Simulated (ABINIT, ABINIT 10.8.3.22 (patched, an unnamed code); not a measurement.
# Ca2Si (Fm-3m): one start, several treatments of the self-energy

Aim: compare treatments of exchange, screening and correlation for the gap of Ca2Si (Fm-3m).

Method: LDA and many-body steps on it, plane waves, in ABINIT 10.8.3.22 (patched build).

This is a report of a sequence of runs, with most program output left out.

## (1) The starting structure

It takes space group Fm-3m (No. 225, cubic). Conventional cell: a = 7.170 Å, b = 7.170 Å, c = 7.170 Å, α = 90.00°, β = 90.00°, γ = 90.00°. Nearest to Ca lie 4 Si at 3.10 Å. Nearest to Si lie 8 Ca at 3.10 Å. Farther neighbours are not listed.

Structure file:

```cif
data_structure
_symmetry_space_group_name_H-M 'P 1'
_symmetry_Int_Tables_number 1
_cell_length_a 5.0703
_cell_length_b 5.0703
_cell_length_c 5.0703
_cell_angle_alpha 60.000
_cell_angle_beta 60.000
_cell_angle_gamma 60.000
_cell_volume 92.17
loop_
_atom_site_label
_atom_site_type_symbol
_atom_site_fract_x
_atom_site_fract_y
_atom_site_fract_z
_atom_site_occupancy
Ca1 Ca 0.75000 0.75000 0.75000 1
Ca2 Ca 0.25000 0.25000 0.25000 1
Si3 Si 0.00000 0.00000 0.00000 1
```

The cell and positions are those that the Materials Project relaxed with its own functionals (PBE, PBE+U or r2SCAN), kept fixed.

## (2) Empty states on the mesh, 2×2×2 mesh, 177 bands

This step: ABINIT 10.8.3.22 (patched build); DFT, LDA, plane waves, norm-conserving pseudopotentials.

The sums over transitions need many empty states on a uniform mesh; this step solves for them.

run.abi reads:

```
acell 3*1.0 Angstrom
rprim 
  -0.000000000000 3.585232820000 3.585232820000
  3.585232820000 -0.000000000000 3.585232820000
  3.585232820000 3.585232820000 -0.000000000000
ntypat 2
znucl 20 14
natom 3
typat 1 1 2
xred 
  0.750000000000 0.750000000000 0.750000000000
  0.250000000000 0.250000000000 0.250000000000
  0.000000000000 0.000000000000 0.000000000000
pp_dirpath "pseudos"
pseudos "Ca.upf, Si.upf"
ecut 30
ngkpt 2 2 2
nshiftk 1
shiftk 0 0 0
kptopt 1
chksymbreak 0
iscf -2
irdden 1
istwfk *1
nband 177
nbdbuf 16
tolwfr 1e-09
nstep 60
prtvol 0
indata_prefix "in"
outdata_prefix "out"
tmpdata_prefix "tmp"
```

Launch:

```bash
abinit run.abi > log
```

It took 91 s on 1 MPI rank of Arm Neoverse V1, shared host; peak memory 0.11 GiB.

Numbers from this step:

```
gap                                                           : 0.5089 eV
k of the valence top                                          : 0.5, 0.5, 0
k of the conduction bottom                                    : 0.5, 0.5, 0
least direct gap                                              : 0.5089 eV
k points computed                                             : 3
lowest point of the top converged band, above the valence top : 69.7695 eV
```

On this mesh the gap is 0.509 eV.

The density comes from a self-consistent run that is not shown.

## (3) Screening, 2×2×2 mesh, 73 bands, screening to 114.3 eV

The RPA dielectric matrix is built and inverted for each q.

This step: RPA screening on LDA, plane waves, norm-conserving pseudopotentials.

run.abi: that of step 2 with these lines changed.

```diff
@@ -21,10 +21,11 @@
 chksymbreak 0
-iscf -2
-irdden 1
 istwfk *1
-nband 177
-nbdbuf 16
-tolwfr 1e-09
-nstep 60
-prtvol 0
+occopt 1
+irdwfk 1
+optdriver 3
+nband 73
+ecuteps 4.2
+inclvkb 2
+awtr 1
+symchi 1
 indata_prefix "in"
```

Launch:

```bash
abinit run.abi > log
```

The job ended after 11 s (1 MPI rank; peak memory 0.21 GiB).

This step gave:

```yaml
eps_infinity_with_local_fields_on_this_mesh_along_the_program_s_q_direction: 68.29
the_same_without_local_fields: 90.41
plasma_frequency: 18.95 eV
plane_waves_in_the_screening_matrix: 259
```

Local fields lower ε∞ by 24 %. On a Γ-centred mesh this coarse the value itself is usually too large, while a short band sum pulls it down.

## (4) G0W0, Godby-Needs plasmon pole

The self-energy is evaluated for the states that the input lists, and the levels follow from it, in one-shot runs by the linearised quasiparticle equation.

This step: G0W0 on LDA, plane waves, norm-conserving pseudopotentials.

run.abi: that of step 3 with these lines changed.

```diff
@@ -24,8 +24,17 @@
 irdwfk 1
-optdriver 3
+optdriver 4
 nband 73
+gwcalctyp 0
+ecutsigx 30
+symsigma 1
+nkptgw 2
+kptgw 
+  0.5000000000 0.5000000000 0.0000000000
+  0.0000000000 0.0000000000 0.0000000000
+bdgw 
+  11 14
+  10 15
 ecuteps 4.2
-inclvkb 2
-awtr 1
-symchi 1
+irdscr 1
+ppmodel 1
 indata_prefix "in"
```

Launch:

```bash
abinit run.abi > log
```

Run time: 11 s. Hardware: 1 MPI rank; peak memory 0.23 GiB.

Numbers from this step:

```yaml
g0w0_gap_on_the_points_computed: 1.097 eV
starting_gap_on_the_mesh: 0.5089 eV
k_of_the_valence_top: 0.5, 0.5, 0
k_of_the_conduction_bottom: 0.5, 0.5, 0
z_at_the_valence_top: 0.75
z_at_the_conduction_bottom: 0.774
least_direct_g0w0_gap_on_the_computed_points: 1.097 eV
```

The gap on the mesh goes from 0.51 eV to 1.10 eV, a correction of +0.59 eV.

## (5) G0W0, Engel-Farid plasmon pole

run.abi: that of step 4 with these lines changed.

```diff
@@ -38,3 +38,3 @@
 irdscr 1
-ppmodel 1
+ppmodel 4
 indata_prefix "in"
```

Launch:

```bash
abinit run.abi > log
```

Run time: 5.8 s. Hardware: 1 MPI rank; peak memory 0.23 GiB.

This step gave:

| Item | Value |
| --- | --- |
| G0W0 gap on the points computed | 1.148 eV |
| starting gap on the mesh | 0.5089 eV |
| k of the valence top | 0.5, 0.5, 0 |
| k of the conduction bottom | 0.5, 0.5, 0 |
| Z at the valence top | 0.757 |
| Z at the conduction bottom | 0.775 |
| least direct G0W0 gap on the computed points | 1.148 eV |

Against G0W0 in ABINIT (2×2×2 mesh, 73 bands, screening to 114.3 eV, Godby-Needs plasmon pole), the gap moves by +0.051 eV.

## (6) G0W0, von der Linden-Horsch plasmon pole

run.abi: that of step 5 with these lines changed.

```diff
@@ -38,3 +38,3 @@
 irdscr 1
-ppmodel 4
+ppmodel 3
 indata_prefix "in"
```

Launch:

```bash
abinit run.abi > log
```

Elapsed: 5.8 s, on 1 MPI rank; peak memory 0.23 GiB.

Numbers from this step:

- G0W0 gap on the points computed: 1.17 eV
- starting gap on the mesh: 0.5089 eV
- k of the valence top: 0.5, 0.5, 0
- k of the conduction bottom: 0.5, 0.5, 0
- least direct G0W0 gap on the computed points: 1.17 eV

Against G0W0 in ABINIT (2×2×2 mesh, 73 bands, screening to 114.3 eV, Godby-Needs plasmon pole), the gap moves by +0.073 eV.

## (7) One-shot COHSEX

This step: one-shot COHSEX on LDA, plane waves, norm-conserving pseudopotentials.

run.abi: that of step 6 with these lines changed.

```diff
@@ -26,3 +26,3 @@
 nband 73
-gwcalctyp 0
+gwcalctyp 7
 ecutsigx 30
@@ -38,3 +38,2 @@
 irdscr 1
-ppmodel 3
 indata_prefix "in"
```

Launch:

```bash
abinit run.abi > log
```

It took 3.2 s on 1 MPI rank; peak memory 0.21 GiB.

Numbers from this step:

- quasiparticle gap on the points computed: 1.787 eV
- starting gap on the mesh: 0.5089 eV
- k of the valence top: 0.5, 0.5, 0
- k of the conduction bottom: 0.5, 0.5, 0
- least direct quasiparticle gap on the computed points: 1.787 eV

Against G0W0 in ABINIT (2×2×2 mesh, 73 bands, screening to 114.3 eV, Godby-Needs plasmon pole), the gap moves by +0.690 eV.

## (8) One-shot Hartree-Fock

This step: one-shot Hartree-Fock on LDA, plane waves, norm-conserving pseudopotentials.

run.abi: that of step 7 with these lines changed.

```diff
@@ -25,4 +25,4 @@
 optdriver 4
-nband 73
-gwcalctyp 7
+nband 16
+gwcalctyp 5
 ecutsigx 30
@@ -36,4 +36,4 @@
   10 15
-ecuteps 4.2
-irdscr 1
+ixc_sigma 40
+fftgw 31
 indata_prefix "in"
```

Launch:

```bash
abinit run.abi > log
```

Elapsed: 2.9 s, on 1 MPI rank; peak memory 0.19 GiB.

Numbers from this step:

```
quasiparticle gap on the points computed              : 6.034 eV
starting gap on the mesh                              : 0.5089 eV
k of the valence top                                  : 0, 0, 0
k of the conduction bottom                            : 0.5, 0.5, 0
least direct quasiparticle gap on the computed points : 6.209 eV
```

Against G0W0 in ABINIT (2×2×2 mesh, 73 bands, screening to 114.3 eV, Godby-Needs plasmon pole), the gap moves by +4.937 eV.

## (9) The runs together

Times are wall times on 1 MPI rank of Arm Neoverse V1, shared host, good to a factor of about two. A run's time includes the screening step that it read.

```
                                     run   mesh  bands  screening cutoff (eV)  DFT gap (eV)  gap on the mesh (eV)  direct (eV)  ε∞ used   time
          G0W0, Godby-Needs plasmon pole  2×2×2     73                  114.3         0.509                 1.097        1.097    68.29   22 s
          G0W0, Engel-Farid plasmon pole  2×2×2     73                  114.3         0.509                 1.148        1.148    68.29   17 s
G0W0, von der Linden-Horsch plasmon pole  2×2×2     73                  114.3         0.509                 1.170        1.170    68.29   17 s
                         one-shot COHSEX  2×2×2     73                  114.3         0.509                 1.787        1.787    68.29   14 s
                   one-shot Hartree-Fock  2×2×2      -                      -         0.509                 6.034        6.209        -  2.9 s
```

## (10) Outcome

```json
{
 "G0W0, Godby-Needs plasmon pole": "1.097 eV",
 "G0W0, Engel-Farid plasmon pole": "1.148 eV",
 "G0W0, von der Linden-Horsch plasmon pole": "1.170 eV",
 "one-shot COHSEX": "1.787 eV",
 "one-shot Hartree-Fock": "6.034 eV",
 "known limits": "not at the basis limit; mesh may overstate the screening; coarse k mesh"
}
```

G0W0, Engel-Farid plasmon pole: +0.051 eV against G0W0, Godby-Needs plasmon pole. G0W0, von der Linden-Horsch plasmon pole: +0.073 eV against G0W0, Godby-Needs plasmon pole. One-shot COHSEX: +0.690 eV against G0W0, Godby-Needs plasmon pole. One-shot Hartree-Fock: +4.937 eV against G0W0, Godby-Needs plasmon pole. Bare exchange alone opens the gap to 6.03 eV; against G0W0, correlation takes back 4.94 eV. Static COHSEX lies above G0W0: it lacks the factor Z and overstates the Coulomb hole of the filled states. Bands and cutoff are finite, so the gap is not at the basis limit. The miss can reach some tenths of an eV and take either sign; the mesh is an error of its own. In the G0W0 runs levels were corrected at 2 k points alone, so a gap called «on the mesh» is the least over those, and an edge elsewhere would be missed. The 2×2×2 mesh is coarse for this cell, which bears on the long-range parts of exchange and screening. For the LDA start: The RPA ε∞ on this mesh reaches over 25; with a narrow direct gap a coarse mesh can overstate it, and the correction is then too small.

[Paths, hosts, dates, memory and timing lines, banners, echoed tables and standing remarks are left out of the program output.]

[Logs are printed without paths, hosts, clocks, repeated set-up lines and the standing remarks that a program may print on its own settings, such as how far it seeks lower states.]

[Runs of the session that timed out or met a known fault of the program may be left out.]

[Hosts, paths, dates, database ids (printed as entryN), source tags and the programs' standing remarks are cut or masked in the printed files.]

[G0W0 gaps are taken among the corrected bands and points alone; a level outside them can change the order at an edge.]

[Where the unnamed code stands beside ABINIT at settings called matched, ABINIT's density can come from a denser mesh and the files from another edition; pairs whose starting gaps differed by over 0.03 eV were left out, so agreement reads better than it is.]
